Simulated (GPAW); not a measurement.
# A resonance of the As K edge of AlAs (F-43m) against bond length

The cell was scaled uniformly, with the atoms at fixed fractional places, and the As K spectrum of atom 1 (4 Al at 2.45 Å (tetrahedral, site symmetry -43m) at V × 1) was computed each time (GPAW, PBE, full core hole (charged cell), 8-atom cell with 5.7 Å between holes, 4×4×4 k points, dipole transitions, Gaussian full width 2.14 eV up to 4 eV, rising linearly to 3.5 eV at 25 eV). One of the maxima over 12 eV that can be followed through the series is drawn at random; its energy counts from each run's own zero, the lowest empty level, and is refined by a parabola through three grid points.

| volume | nearest distance R (Å) | maximum (eV) |
| --- | --- | --- |
| V × 0.94 | 2.401 | 13.37 |
| V × 0.97 | 2.426 | 13.06 |
| V × 1 | 2.451 | ? |
| V × 1.03 | 2.475 | 12.58 |
| V × 1.06 | 2.499 | 12.40 |

**Question.** A scattering resonance should follow E = a + b/R². Fit this to the given rows and predict the maximum at V × 1.

With x = 1/R²: 0.17347, 0.16991, 0.16325 and 0.16013 Å⁻², mean 0.16669; the mean of E is 12.852 eV. Σ(x − x̄)(E − Ē) = 0.008083 and Σ(x − x̄)² = 0.0001112, so b = 72.7 eV Å² and a = 12.852 − 72.7 × 0.16669 = 0.74 eV. The line passes the given rows within 0.03 eV. At R = 2.451 Å, x = 0.16646 and E = 12.84 eV. The run gives 12.79 eV: the interpolation misses by +0.05 eV, against a total move of 0.97 eV over the series. The offset a shouldn't be read as the rule's energy origin: the zero itself moves with volume. Over so small a range of R any smooth trend fits this form. The script folds with a Gaussian, whereas the core hole's own line is a Lorentzian, so the onset is too steep and the first peak too high. The holes are only 5.7 Å apart, so the shape is probably not converged with cell size; no larger cell was run here.

Wall times in the study that this comes from, which may hold more runs than are used here (GPAW, PBE, AlAs, cutoff 430 eV), all on 4 MPI ranks of Intel Xeon Platinum 8375C at 2.90GHz (Ice Lake), shared host:

| run | atoms | k-mesh | spectrum's k-mesh | empty bands | core hole | wall time |
| --- | --- | --- | --- | --- | --- | --- |
| SCF | 2 | 8×8×8 | – | – | – | 4.8 s |
| core-level spectrum | 8 | 3×3×3 | 4×4×4 | 111 | FCH | 24 s |
| core-level spectrum | 8 | 3×3×3 | 4×4×4 | 104 | FCH | 24 s |
| core-level spectrum | 8 | 3×3×3 | 4×4×4 | 108 | FCH | 23 s |
| core-level spectrum | 8 | 3×3×3 | 4×4×4 | 114 | FCH | 25 s |
| core-level spectrum | 8 | 3×3×3 | 4×4×4 | 117 | FCH | 26 s |

[Hosts, paths, dates, database ids (printed as entryN), source tags and the programs' standing remarks are cut or masked in the printed files.]

[Lists of maxima count a maximum above −3 eV only where it reaches 4 % of the highest in the window and stands out from its surroundings by 2 % of it (1.5 % where it reaches 55 %); shoulders and weaker maxima are passed over, and of the rest the first, up to two pre-edge ones and the few strongest are named.]
